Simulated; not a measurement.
# EuClF: parallel and opposed starts

A self-consistent run ends on one state, which hangs on the start. Several orders of EuClF are therefore started and their energies compared.

Calculated with an electronic-structure code; LDA with U = 7.8 eV on Eu f; plane-wave spin-polarised DFT, collinear, default PAW files, self-consistent single point.

This is a report of a sequence of runs, with most program output left out.

## (1) The structure

Symmetry: P4/nmm, No. 129, tetragonal system. Conventional cell: a = 4.084 Å, b = 4.084 Å, c = 6.979 Å, α = 90.00°, β = 90.00°, γ = 90.00°. Nearest to Eu lie 4 F at 2.50 Å and 6 Cl at 3.06 to 3.91 Å. Nearest to Cl lie 6 Eu at 3.06 to 3.91 Å. Nearest to F lie 4 Eu at 2.50 Å. Farther neighbours and most contacts between anions are not listed.

## (2) Start 1: ferro ++

The first start has every moment pointing the same way.

input.yaml

```yaml
crystal:
  lattice:
    - [4.08367072, 0.0, 0.0]
    - [0.0, 4.08367072, 0.0]
    - [0.0, 0.0, 6.97853229]
  atoms:
    - { symbol: Eu, position: [0.0, 0.5, 0.79401802], spin: 7.0 }
    - { symbol: Eu, position: [0.5, 0.0, 0.20598198], spin: 7.0 }
    - { symbol: Cl, position: [0.0, 0.5, 0.35500378] }
    - { symbol: Cl, position: [0.5, 0.0, 0.64499622] }
    - { symbol: F, position: [0.0, 0.0, 0.0] }
    - { symbol: F, position: [0.5, 0.5, 0.0] }
magnetization:
  spin_polarized: true
kpoints:
  mp_grid: { grid: [6, 6, 4] }
hamiltonian:
  xc: lda
  hubbard: { sites: [{ species: Eu, l: f, u_eff: 7.8 }] }
scf:
  occupations: { method: fermi_dirac, width: 0.05 }
  lower_state_search: "off"
checkpoint:
  write: ground.run
  compress: false
  write_wavefunctions: false
  write_every: 100000
```

Run with:

```bash
$ dft run input.yaml --threads 4 --pin off --max-ram 8192MiB --backend cpu --events-out ev --progress --plain --runs-dir out
```

Wall time 9.2 s (4 threads of Arm Neoverse V2, shared host); peak memory 0.64 GiB.

Site moment by atom:

```
atom  site moment (μB)
 Eu1              6.75
 Eu2              6.75
 Cl3             -0.01
 Cl4             -0.01
  F5             -0.01
  F6             -0.01
```

The run ends ferromagnetic, with moments up to 6.75 μB.

## (3) Order 2, typed as antiferro q=(0,0,1/2) +−−+

Wavevectors q are in fractions of the reciprocal vectors of the first cell as typed.

Now an order with opposed moments, at the same cutoff and smearing.

The cell is doubled to 12 atoms to hold this order.

input.yaml, the sections that differ from step 2:

```yaml
crystal:
  lattice:
    - [4.08367072, 0.0, 0.0]
    - [0.0, 4.08367072, 0.0]
    - [0.0, 0.0, 13.95706458]
  atoms:
    - { symbol: Eu, position: [0.0, 0.5, 0.39700901], spin: 7.0 }
    - { symbol: Eu, position: [0.0, 0.5, 0.89700901], spin: -7.0 }
    - { symbol: Eu, position: [0.5, 0.0, 0.10299099], spin: -7.0 }
    - { symbol: Eu, position: [0.5, 0.0, 0.60299099], spin: 7.0 }
    - { symbol: Cl, position: [0.0, 0.5, 0.17750189] }
    - { symbol: Cl, position: [0.0, 0.5, 0.67750189] }
    - { symbol: Cl, position: [0.5, 0.0, 0.32249811] }
    - { symbol: Cl, position: [0.5, 0.0, 0.82249811] }
    - { symbol: F, position: [0.0, 0.0, 0.0] }
    - { symbol: F, position: [0.0, 0.0, 0.5] }
    - { symbol: F, position: [0.5, 0.5, 0.0] }
    - { symbol: F, position: [0.5, 0.5, 0.5] }
kpoints:
  mp_grid: { grid: [6, 6, 2] }
# magnetization, hamiltonian, scf, checkpoint: as in step 2
```

The job ended after 9.2 s (4 threads; peak memory 1.3 GiB).

Site moment by atom:

```
atom  site moment (μB)
 Eu1              6.75
 Eu2             -6.75
 Eu3             -6.75
 Eu4              6.75
 Cl5              0.01
 Cl6             -0.01
 Cl7             -0.01
 Cl8              0.01
  F9              0.01
 F10             -0.01
 F11              0.01
 F12             -0.01
```

The run ends antiferromagnetic, with moments up to 6.75 μB, 0.0823 meV an atom above the first run in free energy.

## (4) Run 3 (antiferro +−)

The density is converged from the given moments; the state reached depends on that start.

input.yaml, the sections that differ from step 3:

```yaml
crystal:
  lattice:
    - [4.08367072, 0.0, 0.0]
    - [0.0, 4.08367072, 0.0]
    - [0.0, 0.0, 6.97853229]
  atoms:
    - { symbol: Eu, position: [0.0, 0.5, 0.79401802], spin: 7.0 }
    - { symbol: Eu, position: [0.5, 0.0, 0.20598198], spin: -7.0 }
    - { symbol: Cl, position: [0.0, 0.5, 0.35500378] }
    - { symbol: Cl, position: [0.5, 0.0, 0.64499622] }
    - { symbol: F, position: [0.0, 0.0, 0.0] }
    - { symbol: F, position: [0.5, 0.5, 0.0] }
kpoints:
  mp_grid: { grid: [6, 6, 4] }
# magnetization, hamiltonian, scf, checkpoint: as in step 3
```

Wall time 9.7 s (4 threads); peak memory 0.6 GiB; 38 s of CPU time.

Site moment by atom:

```
atom  site moment (μB)
 Eu1              6.75
 Eu2             -6.75
 Cl3              0.01
 Cl4             -0.01
  F5              0.00
  F6              0.00
```

The run ends antiferromagnetic, with moments up to 6.75 μB.

## (5) Run 4 (antiferro q=(0,1/2,0) +−+−)

A self-consistent run from these starting moments shows which magnetic state they lead to.

The cell is doubled to 12 atoms to hold this order.

input.yaml, the sections that differ from step 4:

```yaml
crystal:
  lattice:
    - [4.08367072, 0.0, 0.0]
    - [0.0, 8.16734144, 0.0]
    - [0.0, 0.0, 6.97853229]
  atoms:
    - { symbol: Eu, position: [0.0, 0.25, 0.79401802], spin: 7.0 }
    - { symbol: Eu, position: [0.0, 0.75, 0.79401802], spin: -7.0 }
    - { symbol: Eu, position: [0.5, 0.0, 0.20598198], spin: 7.0 }
    - { symbol: Eu, position: [0.5, 0.5, 0.20598198], spin: -7.0 }
    - { symbol: Cl, position: [0.0, 0.25, 0.35500378] }
    - { symbol: Cl, position: [0.0, 0.75, 0.35500378] }
    - { symbol: Cl, position: [0.5, 0.0, 0.64499622] }
    - { symbol: Cl, position: [0.5, 0.5, 0.64499622] }
    - { symbol: F, position: [0.0, 0.0, 0.0] }
    - { symbol: F, position: [0.0, 0.5, 0.0] }
    - { symbol: F, position: [0.5, 0.25, 0.0] }
    - { symbol: F, position: [0.5, 0.75, 0.0] }
kpoints:
  mp_grid: { grid: [6, 3, 4] }
# magnetization, hamiltonian, scf, checkpoint: as in step 4
```

Run time: 14 s. Hardware: 4 threads; peak memory 1.5 GiB; 56 s of CPU time.

The run ends antiferromagnetic, with moments up to 6.75 μB, 0.0843 meV an atom above the first run in free energy.

## (6) Run 5 (antiferro q=(0,0,1/2) +−+−)

The cell is doubled to 12 atoms to hold this order.

input.yaml, the sections that differ from step 5:

```yaml
crystal:
  lattice:
    - [4.08367072, 0.0, 0.0]
    - [0.0, 4.08367072, 0.0]
    - [0.0, 0.0, 13.95706458]
  atoms:
    - { symbol: Eu, position: [0.0, 0.5, 0.39700901], spin: 7.0 }
    - { symbol: Eu, position: [0.0, 0.5, 0.89700901], spin: -7.0 }
    - { symbol: Eu, position: [0.5, 0.0, 0.10299099], spin: 7.0 }
    - { symbol: Eu, position: [0.5, 0.0, 0.60299099], spin: -7.0 }
    - { symbol: Cl, position: [0.0, 0.5, 0.17750189] }
    - { symbol: Cl, position: [0.0, 0.5, 0.67750189] }
    - { symbol: Cl, position: [0.5, 0.0, 0.32249811] }
    - { symbol: Cl, position: [0.5, 0.0, 0.82249811] }
    - { symbol: F, position: [0.0, 0.0, 0.0] }
    - { symbol: F, position: [0.0, 0.0, 0.5] }
    - { symbol: F, position: [0.5, 0.5, 0.0] }
    - { symbol: F, position: [0.5, 0.5, 0.5] }
kpoints:
  mp_grid: { grid: [6, 6, 2] }
# magnetization, hamiltonian, scf, checkpoint: as in step 5
```

The job ended after 8.7 s (4 threads; peak memory 1.3 GiB; 33 s of CPU time).

The run ends antiferromagnetic, with moments up to 6.75 μB.

## (7) The states side by side

Lowest of the starts tried; no proof of the ground state. Ranking, by row:

```
               typed order        final state  order kept  energy over the lowest (meV an atom)  energy (meV a magnetic atom)  largest moment (μB)  net moment (μB a cell)  atoms
antiferro q=(0,0,1/2) +-+-  antiferromagnetic         yes                                     0                             0                6.748                       0     12
                  ferro ++      ferromagnetic         yes                                 0.037                         0.111                6.748                      14      6
              antiferro +-  antiferromagnetic         yes                                 0.059                         0.176                6.748                       0      6
antiferro q=(0,0,1/2) +--+  antiferromagnetic         yes                                 0.119                         0.358                6.748                       0     12
antiferro q=(0,1/2,0) +-+-  antiferromagnetic         yes                                 0.121                         0.364                6.748                       0     12
```

## (8) Against a Heisenberg model

Couplings from a run on the lowest state (constrained moments), the nearest shells, then any above a tenth of the largest J:

```
 pair  distance (Å)  mean J (meV)  range within the shell (meV)
Eu–Eu          4.07       -0.0305                             0
Eu–Eu          4.08        0.0655                             0
Eu–Eu          5.02        0.0363                             0
Eu–Eu          5.78        0.0138                             0
Eu–Eu          6.98       0.00955                             0
Eu–Eu          7.07       0.00111                             0
Eu–Eu          7.65       -2.7e-4                             0
Eu–Eu          8.09       -3.0e-5                             0
```

With E = −Σ J e·e over ordered pairs, summed pair by pair out to 11.19 Å, the orders cost (meV a magnetic atom):

```
               typed order  self-consistent  from the couplings
antiferro q=(0,0,1/2) +-+-              0.0                 0.0
                  ferro ++              0.1                 0.2
              antiferro +-              0.2                 0.2
antiferro q=(0,0,1/2) +--+              0.4                 0.5
antiferro q=(0,1/2,0) +-+-              0.4                 0.6
```

## (9) Outcome

* lowest state found: antiferromagnetic (typed antiferro q=(0,0,1/2) +−+−)
* largest site moment in that state: 6.75 μB
* net moment a cell in that state: 0 μB
* next state: ferromagnetic, 0.111 meV a magnetic atom higher

In words: Of the runs that finished, the antiferromagnetic state from the start «antiferro q=(0,0,1/2) +−+−» lies lowest, with moments up to 6.75 μB, 0.11 meV a magnetic atom below the next, a ferromagnetic state. The two lowest states lie so close that the mesh, the functional or spin–orbit coupling could swap them. The moments on Eu change by no more than 1 % between the orders, so they keep their size. The couplings rank the orders as the self-consistent runs do; the largest miss is 0.226 meV, on an order at 0.364 meV.

Caveats: Only 5 distinct end states were reached, which is no proof of the ground state: further patterns and wavevectors are not in the ranking. The cell is a computed entry of a database, at its computed volume; whether it is the phase that this substance takes at low temperature was not checked, so the results belong to this structure alone. The program's own search for lower states was off in the run that this rests on. The 4f shell is half filled, so it carries no orbital moment to first order.

[Logs and program files are shortened in this print: banners, set-up blocks, solver, clock and traceback lines can be left out without a mark of their own.]

[Logs are printed without paths, hosts, clocks, repeated set-up lines and the standing remarks that a program may print on its own settings, such as how far it seeks lower states.]

[Hosts, paths, dates, database ids (printed as entryN), source tags and the programs' standing remarks are cut or masked in the printed files.]

[Where a cell is said to come from a database of computed structures, the database is the Materials Project.]
